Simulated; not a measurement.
# Optical response of a layer of NiTe2 (model structure)

A sheet has no bulk dielectric constant, so the results for NiTe2 (model structure) are given per area. The cell was made here by substitution or stacking, whether or not such a phase is known.

Method: DFT, PBE, plane-wave PAW, default files, scalar-relativistic, independent-particle optical response without local fields.

## 1. Starting point

The cell holds 3 atoms: 2 Te and 1 Ni. Its edges and angles: a = 3.905 Å, b = 3.905 Å, c = 28.759 Å, α = 90.0°, β = 90.0°, γ = 120.0°. All Pd replaced by Ni in a single layer of Te2Pd. Vacuum lies along c. The height across the vacuum is the one that the program set for its solve, not the one typed.

## 2. Relaxation

Spectra hang on bond lengths, so the cell is first brought to its minimum.

This step: DFT, PBE, plane-wave PAW, default files, scalar-relativistic, relaxation.

Contents of input.yaml:

```yaml
crystal:
  lattice:
    - [3.90519217, 0.0, 0.0]
    - [-1.95259608, 3.38199562, 0.0]
    - [0.0, 0.0, 18.5631]
  atoms:
    - { symbol: Te, position: [0.0, 0.0, 0.5667917] }
    - { symbol: Te, position: [0.66666667, 0.33333333, 0.4332083] }
    - { symbol: Ni, position: [0.33333333, 0.66666667, 0.5], spin: 1.0 }
  periodic: [true, true, false]
magnetization:
  spin_polarized: true
kpoints:
  mp_grid: { grid: [8, 8, 1] }
scf:
  occupations: { method: fermi_dirac, width: 0.05 }
hamiltonian:
  xc: pbe
  pseudopotentials: { kind: paw }
output:
  forces: true
  stress: true
relax:
  f_tol: 0.02
  max_steps: 50
  cell: {}
```

On the command line:

```
> dft run input.yaml --threads 4 --pin off --max-ram 8192MiB --backend cpu --events-out ev --progress --plain --runs-dir out
```

Numbers of over 12 decimals in the logs are rounded to 6 here.

What it wrote:

```text
Warning: crystal.periodic: the lattice vector that does not repeat stood 0.000° off the slab's normal, 18.563 Å along it as the deck builds it. The run solves the slab on a vector along the normal, 28.759 Å long, with every atom where it was (on the deck's vector they left 16.08 Å outside them, and the widest stretch free of ions among them is 1.24 Å). A fractional position that the run reports is one of the run's ce [...]
crystal.periodic: the lattice vector that does not repeat stood 0.000° off the slab's normal, 18.563 Å along it as the deck builds it. The run solves the slab on a vector along the normal, 28.759 Å long, with every atom where it was (on the deck's vector they left 16.08 Å outside them, and the widest stretch free of ions among them is 1.24 Å). A fractional position that the run reports is one of the run's cell, which [...]
Engine: dft, x86_64-unknown-linux-gnu
Pseudopotentials: kind: paw
Pseudopotential: Te, paw, valence charge 16, recommended cutoff 420 eV (normal), Te.paw
Pseudopotential: Ni, paw, valence charge 18, recommended cutoff 420 eV (normal), Ni.paw
Functional definition: PBE
  parameter kappa = 0.804
  parameter beta = 0.066725
  exchange = pbe_x(kappa = kappa, mu = beta*pi^2/3)
  correlation = pbe_c(beta = beta)
Crystal: 3 atoms, lattice volume = 379.836 Å³
Basis set: ecut = 420 eV, 7513 PW (Γ), exchange–correlation on 54×54×400 points (8 copies of the dense FFT grid, shifted against one another)
Bands: 31, of which v1, the nominal top of the filled ones, is band 25 counted from 1 (24 counted from 0)
Symmetry: 12 space group operations
Space group: P-3m1 (ITA 164), of the structure as read, at distance tolerance 7.2e-5 Å
Magnetic group: BNS 164.85 (UNI 1315), of the structure as read, at distance tolerance 7.2e-5 Å
k-points: 10 of 64
Non-local potential: Te, projectors of the file, l = 0: 2, l = 1: 2, l = 2: 2, l = 3: 2
Non-local potential: Ni, projectors of the file, l = 0: 3, l = 1: 2, l = 2: 3, l = 3: 1
PAW form: soft (Blöchl's): semilocal exchange-correlation on the pseudo side does not see the compensation charge
PAW one-centre angular grid: Te, 590 points (default); XC on 64 Gauss nodes
PAW one-centre angular grid: Ni, 590 points (default); XC on 64 Gauss nodes
Initial density: superposition of atomic densities (neutral atoms: chi_scale 0, normalization atom)
Starting moments: Σ|m| = 1 μB on 1 of 3 sites
Initial wavefunctions: pseudopotential atomic-orbital guess
Functional: x = pbe(κ = 0.804, μ = 0.219515), c = pbe(β = 0.066725)
SCF iter   1: F=—  HF=-19798.023090 eV  |F-HF|=—  |Δ(HF+E_count)|=         —  Δρ=1.90e-2 (↑8.68e-3 ↓1.90e-2)  dr2=1.69e0  dr2_m=4.60e-1  M=0.121 μB ∫|m|=0.805 μB  β_m=0.30  ethr=3.10e-3  ⟨swp⟩=17.2  Hψ=4444  notcnv=0
Mixer restart at iter 1: flushing history
preconditioner: auto → LDOS  [metal: Δε(μ)=0.060 eV  Ē_g=8.267 eV  σ=0.050 eV  W_gap=0.29  n_scr=46 (ndim 8)  ℏωp=8.9 eV  f_vac=0.769  D(μ)=1.42/eV (n_scr^D=6)]
spin=Collinear: LDOS preconditioning applied to the charge; magnetization (m = ρ↑ − ρ↓) channel mixes plain (no charge-response kernel on spin).
SCF iter   2: F=—  HF=-19798.845945 eV  |F-HF|=—  |Δ(HF+E_count)|=   8.23e-1  Δρ=1.37e-2 (↑8.22e-3 ↓1.37e-2)  dr2=5.71e-1  dr2_m=3.29e-1  M=0.074 μB ∫|m|=0.731 μB  β_m=0.64  ethr=3.10e-3  ⟨swp⟩=3.2  Hψ=1103  notcnv=0  defer=6
preconditioner: auto → Resta (q_TF=auto, 1.946 Å⁻¹)  ε∞=2.2  [insulator: Δε(μ)=0.169 eV  Ē_g=8.213 eV  σ=0.050 eV  W_gap=0.52  n_scr=46 (ndim 8)  ℏωp=8.9 eV  f_vac=0.770  D(μ)=1.42/eV (n_scr^D=6)  ε∞_Penn≈2.2  vacuum switching on, ρ_ref=4.9e-3 e/Å³]
spin=Collinear: Resta preconditioning applied to the charge; magnetization (m = ρ↑ − ρ↓) channel mixes plain (no charge-response kernel on spin).
SCF iter   3: F=—  HF=-19799.998567 eV  |F-HF|=—  |Δ(HF+E_count)|=    1.15e0  Δρ=1.65e-2 (↑6.99e-3 ↓1.65e-2)  dr2=1.65e0  dr2_m=7.96e-2  M=0.020 μB ∫|m|=0.392 μB  β_m=0.52  ethr=1.14e-3  ⟨swp⟩=4.7  Hψ=1479  notcnv=0  defer=6
SCF iter   4: F=—  HF=-19800.032544 eV  |F-HF|=—  |Δ(HF+E_count)|=   3.40e-2  Δρ=5.57e-3 (↑5.57e-3 ↓1.74e-3)  dr2=7.79e-2  dr2_m=3.55e-2  M=-0.002 μB ∫|m|=0.313 μB  β_m=0.60  ethr=1.14e-3  ⟨swp⟩=4.3  Hψ=1702  notcnv=0
SCF iter   5: F=—  HF=-19800.035704 eV  |F-HF|=—  |Δ(HF+E_count)|=         —  Δρ=2.16e-3 (↑2.16e-3 ↓2.07e-3)  dr2=6.47e-3  dr2_m=1.41e-2  M=-0.019 μB ∫|m|=0.118 μB  β_m=0.60  ethr=1.56e-4  ⟨swp⟩=3.3  Hψ=1184  notcnv=0
SCF iter   6: F=—  HF=-19800.031570 eV  |F-HF|=—  |Δ(HF+E_count)|=   4.13e-3  Δρ=1.23e-3 (↑1.23e-3 ↓9.69e-4)  dr2=1.72e-2  dr2_m=4.24e-4  M=-0.011 μB ∫|m|=0.051 μB  β_m=0.69  ethr=1.29e-5  ⟨swp⟩=3.0  Hψ=1139  notcnv=0
SCF iter   7: F=—  HF=-19800.040088 eV  |F-HF|=—  |Δ(HF+E_count)|=   8.52e-3  Δρ=9.33e-4 (↑9.33e-4 ↓2.16e-4)  dr2=3.90e-3  dr2_m=4.79e-4  M=-0.005 μB ∫|m|=0.026 μB  β_m=0.85  ethr=1.29e-5  ⟨swp⟩=3.2  Hψ=1120  notcnv=0
SCF iter   8: F=—  HF=-19800.040865 eV  |F-HF|=—  |Δ(HF+E_count)|=   7.77e-4  Δρ=2.89e-4 (↑1.12e-4 ↓2.89e-4)  dr2=5.50e-4  dr2_m=3.03e-5  M=-0.001 μB ∫|m|=0.002 μB  β_m=0.77  ethr=7.80e-6  ⟨swp⟩=2.6  Hψ=962  notcnv=0
SCF iter   9: F=—  HF=-19800.040828 eV  |F-HF|=—  |Δ(HF+E_count)|=   3.65e-5  Δρ=6.23e-5 (↑1.42e-5 ↓6.23e-5)  dr2=8.31e-6  dr2_m=4.53e-6  M=-0.000 μB ∫|m|=0.001 μB  β_m=0.76  ethr=1.10e-6  ⟨swp⟩=3.2  Hψ=1118  notcnv=0
SCF iter  10: F=—  HF=-19800.040828 eV  |F-HF|=—  |Δ(HF+E_count)|=   4.36e-7  Δρ=1.58e-5 (↑7.38e-6 ↓1.58e-5)  dr2=2.81e-7  dr2_m=4.25e-7  M=-0.000 μB ∫|m|=0.001 μB  β_m=0.88  ethr=1.66e-8  ⟨swp⟩=3.4  Hψ=1383  notcnv=0
SCF iter  11: F=—  HF=-19800.040828 eV  |F-HF|=—  |Δ(HF+E_count)|=   5.46e-7  Δρ=8.77e-6 (↑1.69e-6 ↓8.77e-6)  dr2=1.68e-7  dr2_m=8.25e-8  M=-0.000 μB ∫|m|=0.000 μB  β_m=0.82  ethr=5.62e-10  ⟨swp⟩=4.0  Hψ=1433  notcnv=0
SCF iter  12: F=—  HF=-19800.040828 eV  |F-HF|=—  |Δ(HF+E_count)|=   5.33e-9  Δρ=7.23e-7 (↑7.23e-7 ↓5.06e-7)  dr2=7.93e-10  dr2_m=1.21e-9  M=-0.000 μB ∫|m|=0.000 μB  β_m=0.91  ethr=3.36e-10  ⟨swp⟩=2.4  Hψ=1018  notcnv=0
SCF iter  13: F=—  HF=-19800.040828 eV  |F-HF|=—  |Δ(HF+E_count)|=   1.78e-9  Δρ=1.37e-7 (↑1.37e-7 ↓1.21e-7)  dr2=1.01e-10  dr2_m=2.37e-11  M=-0.000 μB ∫|m|=0.000 μB  β_m=0.93  ethr=1.59e-12  ⟨swp⟩=4.2  Hψ=1565  notcnv=0
SCF iter  14: F=-19800.040828 eV  HF=-19800.040828 eV  |F-HF|=4.51e-10  |Δ(HF+E_count)|=  7.28e-11  Δρ=1.77e-7 (↑1.77e-7 ↓1.72e-7)  dr2=4.57e-10  dr2_m=9.75e-13  M=-0.000 μB ∫|m|=0.000 μB  ethr=1.00e-12  ⟨swp⟩=1.4  Hψ=1822  notcnv=0
[...]
relax step   9: F+E_penalty+E_count = -19800.10682208 eV  Δ(F+E_penalty+E_count) = -1.703e-3 eV  max|allowed force component| = 8.429e-3 eV/Å  Δτ_max = 0.0185 Å  P = -0.073 N/m  Ω = 349.835 Å³  energy of the carried Pulay correction = +1.241e-3 eV  fix = [c, alpha, beta]  reactions: c -0.000 N/m  (12 SCF iters, accepted)
relax step  10: F+E_penalty+E_count = -19800.10709970 eV  Δ(F+E_penalty+E_count) = -2.776e-4 eV  max|allowed force component| = 7.575e-4 eV/Å  Δτ_max = 0.0067 Å  P = -0.011 N/m  Ω = 348.237 Å³  energy of the carried Pulay correction = +1.310e-3 eV  fix = [c, alpha, beta]  reactions: c -0.000 N/m  (9 SCF iters, dr2 threshold 8.63e-9 eV, accepted)
Basis set: ecut = 420 eV, 6829 PW (Γ), exchange–correlation on 50×50×400 points (8 copies of the dense FFT grid, shifted against one another)
Initial wavefunctions: pseudopotential atomic-orbital guess (no wavefunctions were taken with the density)
iter 1 solved again at ethr=1.15e-6 eV; its pass at ethr=3.10e-3 eV (dr2=5.75e-4 eV) is discarded
SCF iter   1: F=—  HF=-19800.105752 eV  |F-HF|=—  |Δ(HF+E_count)|=         —  Δρ=4.59e-5 (↑4.59e-5 ↓4.59e-5)  dr2=2.36e-5  dr2_m=1.11e-13  M=0.000 μB ∫|m|=0.000 μB  β_m=0.65  ethr=1.15e-6  ⟨swp⟩=6.0  Hψ=6564  notcnv=0
preconditioner: auto → Resta (q_TF=auto, 1.974 Å⁻¹)  ε∞=2.3  [insulator: Δε(μ)=0.216 eV  Ē_g=8.159 eV  σ=0.050 eV  W_gap=0.72  n_scr=36 (ndim 8)  ℏωp=9.3 eV  f_vac=0.761  D(μ)=1.30/eV (n_scr^D=6)  ε∞_Penn≈2.3  vacuum switching on, ρ_ref=4.8e-3 e/Å³]
spin=Collinear: Resta preconditioning applied to the charge; magnetization (m = ρ↑ − ρ↓) channel mixes plain (no charge-response kernel on spin).
SCF iter   2: F=—  HF=-19800.105724 eV  |F-HF|=—  |Δ(HF+E_count)|=   2.72e-5  Δρ=3.00e-5 (↑3.00e-5 ↓3.00e-5)  dr2=9.30e-6  dr2_m=2.08e-14  M=0.000 μB ∫|m|=0.000 μB  β_m=0.43  ethr=4.71e-8  ⟨swp⟩=3.6  Hψ=1258  notcnv=0
SCF iter   3: F=—  HF=-19800.105729 eV  |F-HF|=—  |Δ(HF+E_count)|=   4.43e-6  Δρ=2.00e-5 (↑2.00e-5 ↓2.00e-5)  dr2=3.07e-6  dr2_m=7.70e-14  M=0.000 μB ∫|m|=0.000 μB  β_m=0.40  ethr=1.86e-8  ⟨swp⟩=2.6  Hψ=1132  notcnv=0
SCF iter   4: F=—  HF=-19800.105729 eV  |F-HF|=—  |Δ(HF+E_count)|=   9.56e-8  Δρ=3.85e-6 (↑3.85e-6 ↓3.85e-6)  dr2=7.88e-8  dr2_m=1.94e-14  M=0.000 μB ∫|m|=0.000 μB  β_m=0.48  ethr=6.14e-9  ⟨swp⟩=3.0  Hψ=916  notcnv=0
SCF iter   5: F=—  HF=-19800.105730 eV  |F-HF|=—  |Δ(HF+E_count)|=   1.33e-6  Δρ=3.92e-6 (↑3.92e-6 ↓3.92e-6)  dr2=2.50e-7  dr2_m=3.57e-15  M=-0.000 μB ∫|m|=0.000 μB  β_m=0.48  ethr=1.58e-10  ⟨swp⟩=4.7  Hψ=1643  notcnv=0
SCF iter   6: F=—  HF=-19800.105731 eV  |F-HF|=—  |Δ(HF+E_count)|=   1.45e-6  Δρ=3.41e-6 (↑3.41e-6 ↓3.41e-6)  dr2=1.61e-7  dr2_m=1.62e-15  M=-0.000 μB ∫|m|=0.000 μB  β_m=0.52  ethr=1.58e-10  ⟨swp⟩=3.0  Hψ=1202  notcnv=0
SCF iter   7: F=—  HF=-19800.105732 eV  |F-HF|=—  |Δ(HF+E_count)|=   6.89e-7  Δρ=8.88e-7 (↑8.88e-7 ↓8.88e-7)  dr2=9.69e-9  dr2_m=2.19e-15  M=-0.000 μB ∫|m|=0.000 μB  β_m=0.71  ethr=1.58e-10  ⟨swp⟩=3.9  Hψ=1416  notcnv=0
SCF iter   8: F=—  HF=-19800.105732 eV  |F-HF|=—  |Δ(HF+E_count)|=   1.75e-8  Δρ=4.05e-7 (↑4.05e-7 ↓4.05e-7)  dr2=1.46e-9  dr2_m=1.23e-15  M=-0.000 μB ∫|m|=0.000 μB  β_m=0.84  ethr=1.94e-11  ⟨swp⟩=3.4  Hψ=1350  notcnv=0
SCF iter   9: F=—  HF=-19800.105732 eV  |F-HF|=—  |Δ(HF+E_count)|=  2.18e-10  Δρ=5.89e-8 (↑5.89e-8 ↓5.88e-8)  dr2=2.13e-11  dr2_m=1.31e-17  M=-0.000 μB ∫|m|=0.000 μB  β_m=0.92  ethr=2.92e-12  ⟨swp⟩=3.1  Hψ=1033  notcnv=0
SCF iter  10: F=—  HF=-19800.105732 eV  |F-HF|=—  |Δ(HF+E_count)|=  5.09e-11  Δρ=3.32e-8 (↑3.30e-8 ↓3.32e-8)  dr2=9.14e-12  dr2_m=2.24e-17  M=0.000 μB ∫|m|=0.000 μB  β_m=0.90  ethr=1.00e-12  ⟨swp⟩=2.0  Hψ=765  notcnv=0
SCF iter  11: F=-19800.105732 eV  HF=-19800.105732 eV  |F-HF|=5.82e-11  |Δ(HF+E_count)|=  8.00e-11  Δρ=7.03e-9 (↑7.03e-9 ↓7.03e-9)  dr2=8.36e-13  dr2_m=2.52e-19  M=-0.000 μB ∫|m|=0.000 μB  ethr=1.00e-12  ⟨swp⟩=6.6  Hψ=3131  notcnv=0
the starting moments were not kept: the SCF closed with an absolute magnetisation of 3.8e-10 μB, where they sum to 1 μB in size (1 site). That is at most 0.1 of that sum. Measured as dr2_m measures the in/out step, that magnetisation stands 1.2e-19 eV from none, at or under the dr2_threshold of 1.9e-11 eV: it is no larger than a step whose dr2_m would equal this threshold.
SCF 11 converged in 11 iterations: F = -19800.105732 eV  dr2 = 8.36e-13
relax step  11: F+E_penalty+E_count = -19800.10573216 eV  Δ(F+E_penalty+E_count) = +1.368e-3 eV  max|allowed force component| = 7.108e-4 eV/Å  Δτ_max = 0.0000 Å  P = -0.010 N/m  Ω = 348.237 Å³  fix = [c, alpha, beta]  reactions: c -0.000 N/m  stress off target by 9.83e-3 N/m on what of the cell is left free  SCF on the basis re-selected at this cell (its energy is not comparable with the rows above)  (11 SCF iters)
basis re-selected at this cell: Δ(F+E_penalty+E_count) = +1.368e-3 eV, ΔP = +0.001 N/m vs the last step (what re-selecting the basis moved, of the pressure what is left beyond the Pulay correction that the steps carried, after the strain that the cell walked since its last selection, with what the two solves' SCF thresholds leave and, on support functions, any second-order correction that the steps lacked; it is no measure of the basis error at this ecutwfc). The dense FFT grid was sized anew with the basis: this SCF ran on 25×25×200 points, the steps before it on 27×27×200, so part of this shift can come from that change (see relax.cell in the input reference). [rest of the remark cut]
SCF converged after 11 iterations
Magnetization: -0.0000 μB (25.0000 up, 25.0000 down)
Absolute magnetization: 0.0000 μB (∫|ρ↑−ρ↓|, with the PAW one-centre terms)
Spin contamination: 0.0000 ħ² per cell (⟨S²⟩ above its minimum at these occupations)
Per-site moments (μB) at R_I (Å): [(3.211090069137447e-11, 1.061932), (3.21109543907747e-11, 1.061932), (-2.1151411589210652e-10, 1.061932)]
Free energy (F): -19800.105732 eV
Harris-Foulkes:  -19800.105732 eV  (|F-HF|=5.82e-11)
Internal energy: -19800.094098 eV  (E = F + TS)
E sigma→0 (E₀):  -19800.099915 eV
Entropy (-TS):   -0.011635 eV (-3.878 meV/atom)
Fermi energy:    -4.459159 eV
--- Per-component energies (eV) ---
  E_band       = -1657.329246
  E_kinetic    = 644.364028
  E_local      = -114773.784471  (includes V_loc(G=0)·N_el)
  E_nonlocal   = 16.286774
  E_hartree    = 57030.792641
  E_xc         = -332.966009
  E_vxc        = -317.061688  (∫ρ·V_xc dr)
  E_paw        = -10956.369340  (= ΣΔE_a)
  E_vpaw       = -1288.719110  (= ΣTr[D̂ρ^β])
  E_aug_tail   = 0.000102  (compensation charges beyond the density's cutoff)
  E_ewald      = 48571.582178
  E_smearing   = -0.011635  (= −TS)
  E_closure    = 0.000000  (closes the sum)
  Σ components = -19800.105732   (vs F -19800.105732, Δ=0.00e0)
--- Forces (eV/Å), atoms counted from 1 ---
  atom   1  Te     0.00000000    -0.00000000    -0.00071080
  atom   2  Te    -0.00000000     0.00000000     0.00071080
  atom   3  Ni     0.00000000     0.00000000     0.00000000
  max |Σ_I F_I| component: 2.89e-19 eV/Å
--- 2D stress c σ (N/m, compression-positive) ---
       -0.009827       0.000000       0.000000
        0.000000      -0.009827      -0.000000
        0.000000      -0.000000      -0.000000
  P = ½ c Tr σ = -0.0098 N/m
--- Relaxed structure (10 steps of the walk, 8 accepted, 1 SCFs on fresh bases) ---
  F+E_penalty+E_count = -19800.10573216 eV   max|allowed force component| = 7.108e-4 eV/Å   (the final SCF, on the basis selected at the relaxed cell)
  cell:  # Å, volume = 348.2367 Å³
    - [3.739226, -2.7640679750031513e-9, 0]
    - [-1.869613, 3.238265, 0]
    - [0, 0, 28.75944402508]
  atoms:
    - { symbol: Te, position: [0, -1.5406552887546735e-18, 0.371495] }
    - { symbol: Te, position: [0.666667, 0.333333, 0.273966] }
    - { symbol: Ni, position: [0.333333, 0.666667, 0.322731] }
```

Run time: 18 s. Hardware: 4 threads of AMD EPYC 9R45, shared host; peak memory 0.91 GiB.

With the open boundary the program solves in a cell lengthened to 28.8 Å along the normal; volumes below are of that cell.

Relaxation path:

```
step  energy less that of the first step (eV)  largest force component (eV/Å)  volume (Å³)
   1                                   0.0000                          0.4612       379.84
   2                                  -0.0212                          0.4617       364.90
   3                                  -0.0565                          0.1471       361.68
   4                                  -0.0614                          0.0048       358.93
   5                                  -0.0629                          0.0313       356.18
   6                                   0.0265                          0.1599       321.19
   7                                  -0.0643                          0.0340       353.57
   8                                  -0.0447                          0.2076       335.70
   9                                  -0.0660                          0.0084       349.83
  10                                  -0.0663                          0.0008       348.24
 11*                                  -0.0649                          0.0007       348.24
```

Relaxation steps marked * repeat the geometry before them on a plane-wave basis chosen anew for their cell, so energy and pressure can jump there. Relaxation steps 6, 8 were tried and not accepted.

The run keeps the 12 symmetry operations that it works with, so distortions that break them were not tested.

```
cell as run  before  after  change
      a (Å)   3.905  3.739  -4.2 %
      b (Å)   3.905  3.739  -4.2 %
```

The atoms that moved most (Å, along periodic axes as changes of fractional coordinates times the final cell, across vacuum about the mean position):

```
atom     dx     dy      dz  length
 Te2  0.000  0.000  -0.163   0.163
 Te1  0.000  0.000   0.163   0.163
```

Final coordinates:

```xyz
3
Lattice="3.7392 0.0000 0.0000 -1.8696 3.2383 0.0000 0.0000 0.0000 28.7594" Properties=species:S:1:pos:R:3
Te    0.0000    0.0000   10.6840
Te    1.8696    1.0794    7.8791
Ni    0.0000    2.1588    9.2815
```

The relaxation ends with a largest force component of 7.1e-4 eV/Å. No moment survives the cycle: this start ends non-magnetic.

(Continued in part 2 of 2.)

[Logs are printed without paths, hosts, clocks, repeated set-up lines and the standing remarks that a program may print on its own settings, such as how far it seeks lower states.]

[Hosts, paths, dates, database ids (printed as entryN), source tags and the programs' standing remarks are cut or masked in the printed files.]
